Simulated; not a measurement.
# P_F in LiF (Fm-3m), charge 0, part 2 of 2

How does the lattice of LiF (Fm-3m) respond to P_F at charge 0, and which states lie at the filling edge? The model is a cell of 54 host atoms with 1 F taken out and 1 P put in.

Plane-wave PAW DFT, PBEsol; relaxation and single points of a defect supercell.

So far: The structure; Geometry, PBEsol.

## Step 3: Levels and charges at this geometry

Level of this step: plane-wave PAW DFT, PBEsol; single point of a neutral defect supercell on the structure relaxed with PBEsol; PAW set soft_1.

Defect states can disperse in a cell of this size, so the energy is taken again at a 2×2×2 shifted mesh, on the relaxed structure. This run also reports how far each state near the gap is spread, and the spin density at the nuclei.

The sampling is now a 2×2×2 shifted mesh.

File q0_M2.point/input.yaml:

```yaml
crystal:
  checkpoint: "../q0_M2.relax.run"
  host: checkpoint
basis:
  ecutwfc: 420
  xc_grid: 2
hamiltonian:
  xc: pbesol
  pseudopotentials: { kind: paw, paw: { folder: soft_1 }, xc_functional: pbe }
kpoints:
  mp_grid: { grid: [2, 2, 2], shift: [0.5, 0.5, 0.5] }
magnetization:
  spin_polarized: true
  initial_magnetization: 2
  spin_locking: { lock_magnetization: hard }
scf:
  occupations: { method: fermi_dirac, width: 0.01 }
  max_iter: 100
output:
  forces: true
  eigenvalues: true
  charged_corrections:
    epsilon: 2.09
    static_epsilon: 9.46
    defect_position: [0.5, 0.5, 0.5]
  eigenstates: { localisation: true }
  populations: true
  efg: {}
  band_densities: [{ bands: [v1, v1] }, { bands: [c1, c1] }]
  write_density: true
  write_potential: true
  volumetric_format: npy
checkpoint:
  read: "../q0_M2.relax.run"
  write: "../q0_M2.point.run"
  compress: false
  write_wavefunctions: false
  write_every: 100000
```

Command:

```sh
dft run input.yaml --threads 4 --pin off --max-ram 7536MiB --backend cpu --events-out ev --progress --plain --runs-dir out
```

Numbers of over 12 decimals in the logs are rounded to 6 here.

Output:

```text
[...]
crystal.checkpoint: the structure is that of <dir>, a `relax` run, at its step 7: its result, under pbesol at a charge of 0 e; 54 atoms read, 0 with a starting moment; crystal.structure_sha256 for this input is
[...]
Crystal: 54 atoms, lattice volume = 434.138 Å³
Basis set: ecut = 420 eV, 8441 PW (Γ), exchange–correlation on 120×120×120 points (8 copies of the dense FFT grid, shifted against one another)
Bands: 189, of which v1, the nominal top of the filled ones, is band 134 counted from 1 (133 counted from 0)
Symmetry: 1 space group operations
[...]
k-points: 4 of 8 (time reversal used)
[...]
Stability of the state it starts from, as read at its close in the collinear treatment: not read negative (Ritz values of 1 − χ₀K, real part plus size of imaginary part, from 0.67 to 1.1, by its mixing steps under no symmetry); [...]
Starting moments: Σ|m| = 2 μB on 54 of 54 sites; this step starts from the density that it was given
[...]
iter 1 solved again at ethr=9.46e-7 eV; its pass at ethr=3.10e-3 eV (dr2=2.53e-3 eV) is discarded
[...]
SCF iter   7: F=-27108.677955 eV  HF=-27108.677955 eV  |F-HF|=1.71e-10  |Δ(HF+E_count)|=   1.21e-8  Δρ=7.58e-7 (↑4.67e-7 ↓7.58e-7)  dr2=3.92e-9  dr2_m=7.29e-10  M=2.000 μB ∫|m|=2.055 μB  ethr=1.52e-11  ⟨swp⟩=6.6  Hψ=6596  notcnv=0
SCF 1 converged in 7 iterations: F = -27108.677955 eV  dr2 = 3.92e-9
[...]
SCF converged after 7 iterations
[...]
Magnetization: 2.0000 μB (135.0000 up, 133.0000 down)
Absolute magnetization: 2.0549 μB (∫|ρ↑−ρ↓|, with the PAW one-centre terms)
[...]
Per-site moments (μB) at R_I (Å): [(2.9438745922980794e-5, 0.806261), (0.000473066, 0.820386), (0.000562441, 0.807304), [... 51 left out ...]
Free energy (F): -27108.677955 eV
[...]
Internal energy: -27108.677955 eV  (E = F + TS)
E sigma→0 (E₀):  -27108.677955 eV
Fermi energy:    5.929124 (↑ 7.945809, ↓ 5.929124) eV
[...]
--- Forces (eV/Å), atoms counted from 1 ---
  atom   1  Li     0.00166656     0.00240284    -0.00239324
  atom   2  F      0.00428251    -0.00063176    -0.00034853
  [... 9 atoms left out ...]
  atom  12  F     -0.02316541     0.00091517     0.01591669
  [... 11 atoms left out ...]
  atom  24  F      0.00395335    -0.02266238     0.02562555
  [... 3 atoms left out ...]
  atom  28  P      0.00193939    -0.00595553     0.00211306
  atom  29  Li     0.00924433     0.00914849    -0.00960538
  [... 3 atoms left out ...]
  atom  33  Li     0.00519904    -0.01162903     0.01365336
  [... 1 atom left out ...]
  atom  35  Li     0.01174657    -0.00384110     0.00374075
  [... 4 atoms left out ...]
  atom  40  F      0.02434755    -0.01921867     0.00273086
  [... 4 atoms left out ...]
  atom  45  Li    -0.01228956     0.00432468     0.00318585
  [... 1 atom left out ...]
  atom  47  Li    -0.01304689     0.01048996    -0.01492222
  [... 3 atoms left out ...]
  atom  51  Li    -0.00480932     0.00054585     0.01207430
  [... 3 atoms left out ...]
  max |Σ_I F_I| component: 2.43e-7 eV/Å
--- PAW observables at the nuclei: V_zz in 10²¹ V/m², potentials from the cell's mean, atoms counted from 1 ---
  [... 22 lines on atoms farther from the defect left out ...]
  atom  12  F  V_zz =    +0.684691   η = 0.1510   by run symmetry: allowed
            electrostatic potential = -735.074145 V   contact ρ = 3115.330803 e/Å³   contact ρ_s (e/Å³): all electrons +0.352871, valence +0.425864
  [... 22 lines on atoms farther from the defect left out ...]
  atom  24  F  V_zz =    +0.665093   η = 0.1736   by run symmetry: allowed
[...]
atom  28  P  V_zz =   -23.690625   η = 0.0002   by run symmetry: allowed
[...]
atom  29  Li V_zz =    -0.134051   η = 0.1837   by run symmetry: allowed
[...]
atom  33  Li V_zz =    -0.134078   η = 0.1820   by run symmetry: allowed
[...]
atom  35  Li V_zz =    -0.129369   η = 0.1496   by run symmetry: allowed
[...]
atom  40  F  V_zz =    +0.671708   η = 0.1624   by run symmetry: allowed
[...]
atom  45  Li V_zz =    -0.131597   η = 0.1695   by run symmetry: allowed
[...]
atom  47  Li V_zz =    -0.137064   η = 0.2065   by run symmetry: allowed
[...]
atom  51  Li V_zz =    -0.130470   η = 0.1609   by run symmetry: allowed
[...]
--- Band table (eV; the first three rows and the last of 8) ---
[...]
[... further k-points left out ...]
--- Löwdin populations: 54 sites ---
  site symbol       q [e]    m [muB]
     0     Li      2.2192     0.0003
     1      F      7.7191     0.0007
  [... 9 atoms left out ...]
    11      F      7.7057     0.0277
  [... 11 atoms left out ...]
    23      F      7.7056     0.0280
  [... 3 atoms left out ...]
    27      P      5.6502     1.7106
    28     Li      2.2464     0.0080
  [... 3 atoms left out ...]
    32     Li      2.2464     0.0079
  [... 1 atom left out ...]
    34     Li      2.2462     0.0083
  [... 4 atoms left out ...]
    39      F      7.7056     0.0280
  [... 4 atoms left out ...]
    44     Li      2.2463     0.0082
  [... 1 atom left out ...]
    46     Li      2.2466     0.0078
  [... 3 atoms left out ...]
    50     Li      2.2463     0.0082
  [... 3 atoms left out ...]
  spilling = 0.006061 (of n_electrons = 268.000000)
--- Band densities, each state counted as filled ---
  window                                       electrons  max residual (eV)  cut levels
  bands: [v1, v1]                    1.000000 + 1.000000             2.9e-4           0
  bands: [c1, c1]                    1.000000 + 1.000000             2.2e-4           0
```

Run time: 65 s. Hardware: 4 threads of Arm Neoverse V1, shared host; peak memory 2 GiB; 4 min of CPU time.

Under PBEsol at a 2×2×2 shifted mesh the largest force component on this structure is 0.03 eV/Å.

States next to the filling edge at the first k-point, on the run's own zero (eigenstates.tsv). The participation number counts the atoms that a state is spread over, of 54; bands count from 0.

```
spin  band  energy (eV)  occupation  participation  largest share on  share
down   127        1.134        1.00           14.6               F44   0.10
down   128        1.152        1.00           14.5               F46   0.13
down   129        1.154        1.00           14.7               F34   0.14
down   130        1.174        1.00           15.0               F54   0.11
down   131        1.176        1.00           13.3                F2   0.12
down   132        5.668        1.00            3.1               P28   0.55
down   133        6.343        0.00            3.0               P28   0.56
down   134        6.347        0.00            3.0               P28   0.56
down   135       10.764        0.00           51.1               F14   0.03
down   136       11.662        0.00           45.1               P28   0.04
down   137       11.795        0.00           45.5              Li27   0.03
  up   129        1.134        1.00           13.8                F2   0.12
  up   130        1.151        1.00           23.1                F8   0.07
  up   131        1.152        1.00           19.9               F34   0.09
  up   132        4.728        1.00            3.0               P28   0.56
  up   133        4.732        1.00            3.0               P28   0.56
  up   134        5.122        1.00            3.1               P28   0.55
  up   135       10.750        0.00           51.4               F14   0.02
  up   136       11.576        0.00           41.6               P28   0.06
  up   137       11.705        0.00           32.3               P28   0.09
  up   138       11.708        0.00           32.3               P28   0.09
  up   139       11.776        0.00           45.8              Li27   0.03
```

Under PBEsol at the first k-point of a 2×2×2 shifted mesh, the highest filled state is spin down, spread over 3 of 54 atoms, and the lowest empty one, 0.68 eV above it, is spin down, spread over 3 of 54 atoms.

Valence electrons by atom (Löwdin), nearest atoms first, with the excess over far atoms of the same element, which can also hold differences between inequivalent host sites (the log counts sites from 0):

```csv
atom,distance from the centre (Å),electrons,excess
P28,0.00,5.650,-
Li29,2.26,2.246,0.026
Li33,2.26,2.246,0.026
Li47,2.26,2.247,0.027
Li45,2.26,2.246,0.026
Li35,2.26,2.246,0.026
Li51,2.26,2.246,0.026
F24,2.87,7.706,-0.013
```

The largest moments in the atoms' spheres: P28 0.75, F24 0.03, F40 0.03, F12 0.03, F44 0.03, F32 0.03 μB.

Isotropic hyperfine couplings from the contact spin densities (Fermi contact term with core polarisation, no dipolar part), the largest:

```
atom  isotope  distance from the centre (Å)  contact spin density (e/Å³)  A (MHz)
 F24      19F                          2.87                        0.358    111.5
 F40      19F                          2.87                        0.357    111.4
 F12      19F                          2.87                        0.353    110.0
 F44      19F                          2.88                        0.352    109.8
 F32      19F                          2.88                        0.350    109.2
 F16      19F                          2.88                        0.350    109.1
 P28      31P                          0.00                       -0.150    -20.1
 F34      19F                          2.95                       0.0522     16.3
 F22      19F                          2.95                       0.0516     16.1
 F26      19F                          2.95                       0.0489     15.2
```

Spin density in the ac plane at fractional y = 0.500, through the centre, with atoms of F and P within 0.45 Å of it.

Ten even steps from '_' (0.00 e/Å³) to '@' (0.28 e/Å³), each cell a mean:
```
________________________________________________
________________________________________________
______..________________________________________
______..::..____________________________________
________--::____________________________________
________________________________________________
________________....____________________________
______________..::--::..________________________
______________..--****--..______________________
______________..==%%@@**::______________________
______________..::**%%++..______________________
________..______..--==::__..::..________________
____________________..__::++**--..______________
______________________..==%%@@**::______________
________________________--**%%**--..____________
________________________..::==--::..____________
__________________________........______________
________________________________________________
______________________________________::..______
________________________..____________--::______
________________________________________....____
________________________________________________
________________________________________________
________________________________________________
```
Columns run along a (8.5 Å), rows up along c (8.5 Å). Atoms in or near the plane, at fractional coordinates: F at (0.17, 0.16), F at (0.15, 0.50), F at (0.16, 0.84), F at (0.50, 0.15), P at (0.50, 0.50), F at (0.50, 0.85), F at (0.84, 0.16), F at (0.85, 0.50), F at (0.84, 0.83).

Valence density in the ac plane at fractional y = 0.500, through the centre, with atoms of F and P within 0.45 Å of it. It is the smooth field of the valence electrons, not physical close to the nuclei.

Ten steps, logarithmic in the rise over the least value, from '0' (0 e/Å³) to '9' (12 e/Å³), each cell a mean:
```
022210000233200001221000
135542001356530013454200
147885200368862013688520
036997410269984102699841
014798510036885201479852
001466420013554200146642
000123210001222100012331
000001111111110000000110
112100011233210001221000
135431012334332002454200
147873112333343112588630
147996312342133212589852
125897411243234311369863
002576410134433310136653
000133210012333210002332
000001100001222110000010
012210000111111111211000
134541001244310012453200
136874101367631013687520
036997410379973002699841
014898520158985101479852
002466420025775200147752
000133310002443100013432
000001100001111100000111
```
Columns run along a (8.5 Å), rows up along c (8.5 Å). Atoms in or near the plane, at fractional coordinates: F at (0.17, 0.16), F at (0.15, 0.50), F at (0.16, 0.84), F at (0.50, 0.15), P at (0.50, 0.50), F at (0.50, 0.85), F at (0.84, 0.16), F at (0.85, 0.50), F at (0.84, 0.83).

Electrostatic potential energy in the ac plane at fractional y = 0.500, through the centre, with atoms of F and P within 0.45 Å of it. With pseudopotentials it is smooth inside the atoms' cores, unlike the true potential.

Ten even steps from '_' (-41 eV) to '@' (8 eV), each cell a mean:
```
@@@@@@@@@@@@@@@@@@@@@@@@@@@@@@@@@@@@@@@@@@@@@@@@
@@@@##**%%@@@@@@@@@@**++##@@@@@@@@@@%%**%%@@@@@@
@@%%--..::##@@@@@@@@==....++@@@@@@@@==..--##@@@@
@@@@==____--%%@@@@@@**..__::%%@@@@@@++____--%%@@
@@@@%%--__::##@@@@@@@@==....**@@@@@@%%--__..**@@
@@@@@@%%++++%%@@@@@@@@@@##**%%@@@@@@@@%%++==##@@
@@@@@@@@@@@@@@@@@@@@@@@@@@@@@@@@@@@@@@@@@@@@@@@@
@@@@@@@@@@@@@@@@@@@@@@@@@@@@@@@@@@@@@@@@@@@@@@@@
@@@@@@@@@@@@@@@@@@%%%%%%@@@@@@@@@@@@@@@@@@@@@@@@
@@@@####@@@@@@@@@@##==--**%%@@@@@@@@%%**%%@@@@@@
@@%%--..==@@@@@@@@**..____==%%@@@@@@**..::++@@@@
@@%%--____++@@@@@@##::______**@@@@@@##..__..##@@
@@@@**..__--%%@@@@@@++..____--%%@@@@@@==....++@@
@@@@@@##====@@@@@@@@%%++::..==%%@@@@@@@@**==**@@
@@@@@@@@@@@@@@@@@@@@@@@@##**##%%@@@@@@@@@@@@@@@@
@@@@@@@@@@@@@@@@@@@@@@@@@@@@@@@@@@@@@@@@@@@@@@@@
@@@@@@@@@@@@@@@@@@@@@@@@@@@@@@@@@@@@@@@@@@@@@@@@
@@@@%%##%%@@@@@@@@@@@@%%@@@@@@@@@@@@%%##@@@@@@@@
@@@@==..--%%@@@@@@@@++--++@@@@@@@@@@++::--##@@@@
@@@@++____--%%@@@@@@==____==@@@@@@@@++____::%%@@
@@@@%%--__..##@@@@@@##..__..##@@@@@@%%--__..**@@
@@@@@@%%====%%@@@@@@@@**----##@@@@@@@@%%==--##@@
@@@@@@@@@@@@@@@@@@@@@@@@%%%%@@@@@@@@@@@@@@%%@@@@
@@@@@@@@@@@@@@@@@@@@@@@@@@@@@@@@@@@@@@@@@@@@@@@@
```
Columns run along a (8.5 Å; values clipped at the 3rd and 97th percentile), rows up along c (8.5 Å). Atoms in or near the plane, at fractional coordinates: F at (0.17, 0.16), F at (0.15, 0.50), F at (0.16, 0.84), F at (0.50, 0.15), P at (0.50, 0.50), F at (0.50, 0.85), F at (0.84, 0.16), F at (0.85, 0.50), F at (0.84, 0.83).

From the caveats of place-levels on the PBEsol run of this state at a 2×2×2 shifted mesh, each cut to its opening words:

- charge 0 (2 μB): its alignment with the host at atomic sites is doubtful: the cell is too small to show whether the defect's potential has decayed: take a larger one

## Step 4: Results

| Property | Result |
| --- | --- |
| charge | 0 |
| total moment | 2.00 μB, locked in the input |
| energy gained in the first finished relaxation of this state as set up | 2.54 eV, from the randomly displaced start |
| largest displacement from the ideal sites | 0.29 Å |
| neighbours of P28 | Li 2.26, Li 2.26, Li 2.26, Li 2.26, Li 2.26, Li 2.26 Å |
| move of P28 off its site | 0.01 Å |
| highest filled state at the first k-point | spin down, spread over 3 of 54 atoms |
| lowest empty state at the first k-point | 0.68 eV above it, spin down, spread over 3 of 54 atoms |
| largest contact hyperfine coupling | 111 MHz (19F, F24) |

At charge 0 the cell relaxes by 2.54 eV from its start (a figure that depends in part on that start) in its first finished relaxation; after the last one (PBEsol) atoms stand up to 0.29 Å from the ideal sites; at the first k-point the highest filled state is spread over 3 of 54 atoms and the lowest empty one lies 0.68 eV above it. place-levels (PBEsol) holds charge 0 at 2 μB (lowest) and 0 μB (0.66 eV over the lowest), and puts (+1/0) at 3.94 eV and (0/−1) at 5.39 eV above the valence top, with a gap of 9.06 eV. The energy fell by 2.541 eV from the randomly displaced start; against the sites as typed, Li47 ends farthest off, by 0.29 Å, once the mean shift is taken out. Keep in mind: the images are only 8.5 Å apart; PBEsol makes the gap too small and tends to spread out bound carriers.

[Logs are printed without paths, hosts, clocks, repeated set-up lines and the standing remarks that a program may print on its own settings, such as how far it seeks lower states.]

[Hosts, paths, dates, database ids (printed as entryN), source tags and the programs' standing remarks are cut or masked in the printed files.]

[A defect's name tells the site on which it was built; relaxed atoms can leave that site.]

[For some hosts the program warned that the k-mesh of the response run may be too coarse for force constants and the static dielectric constant; such warnings are not shown here.]
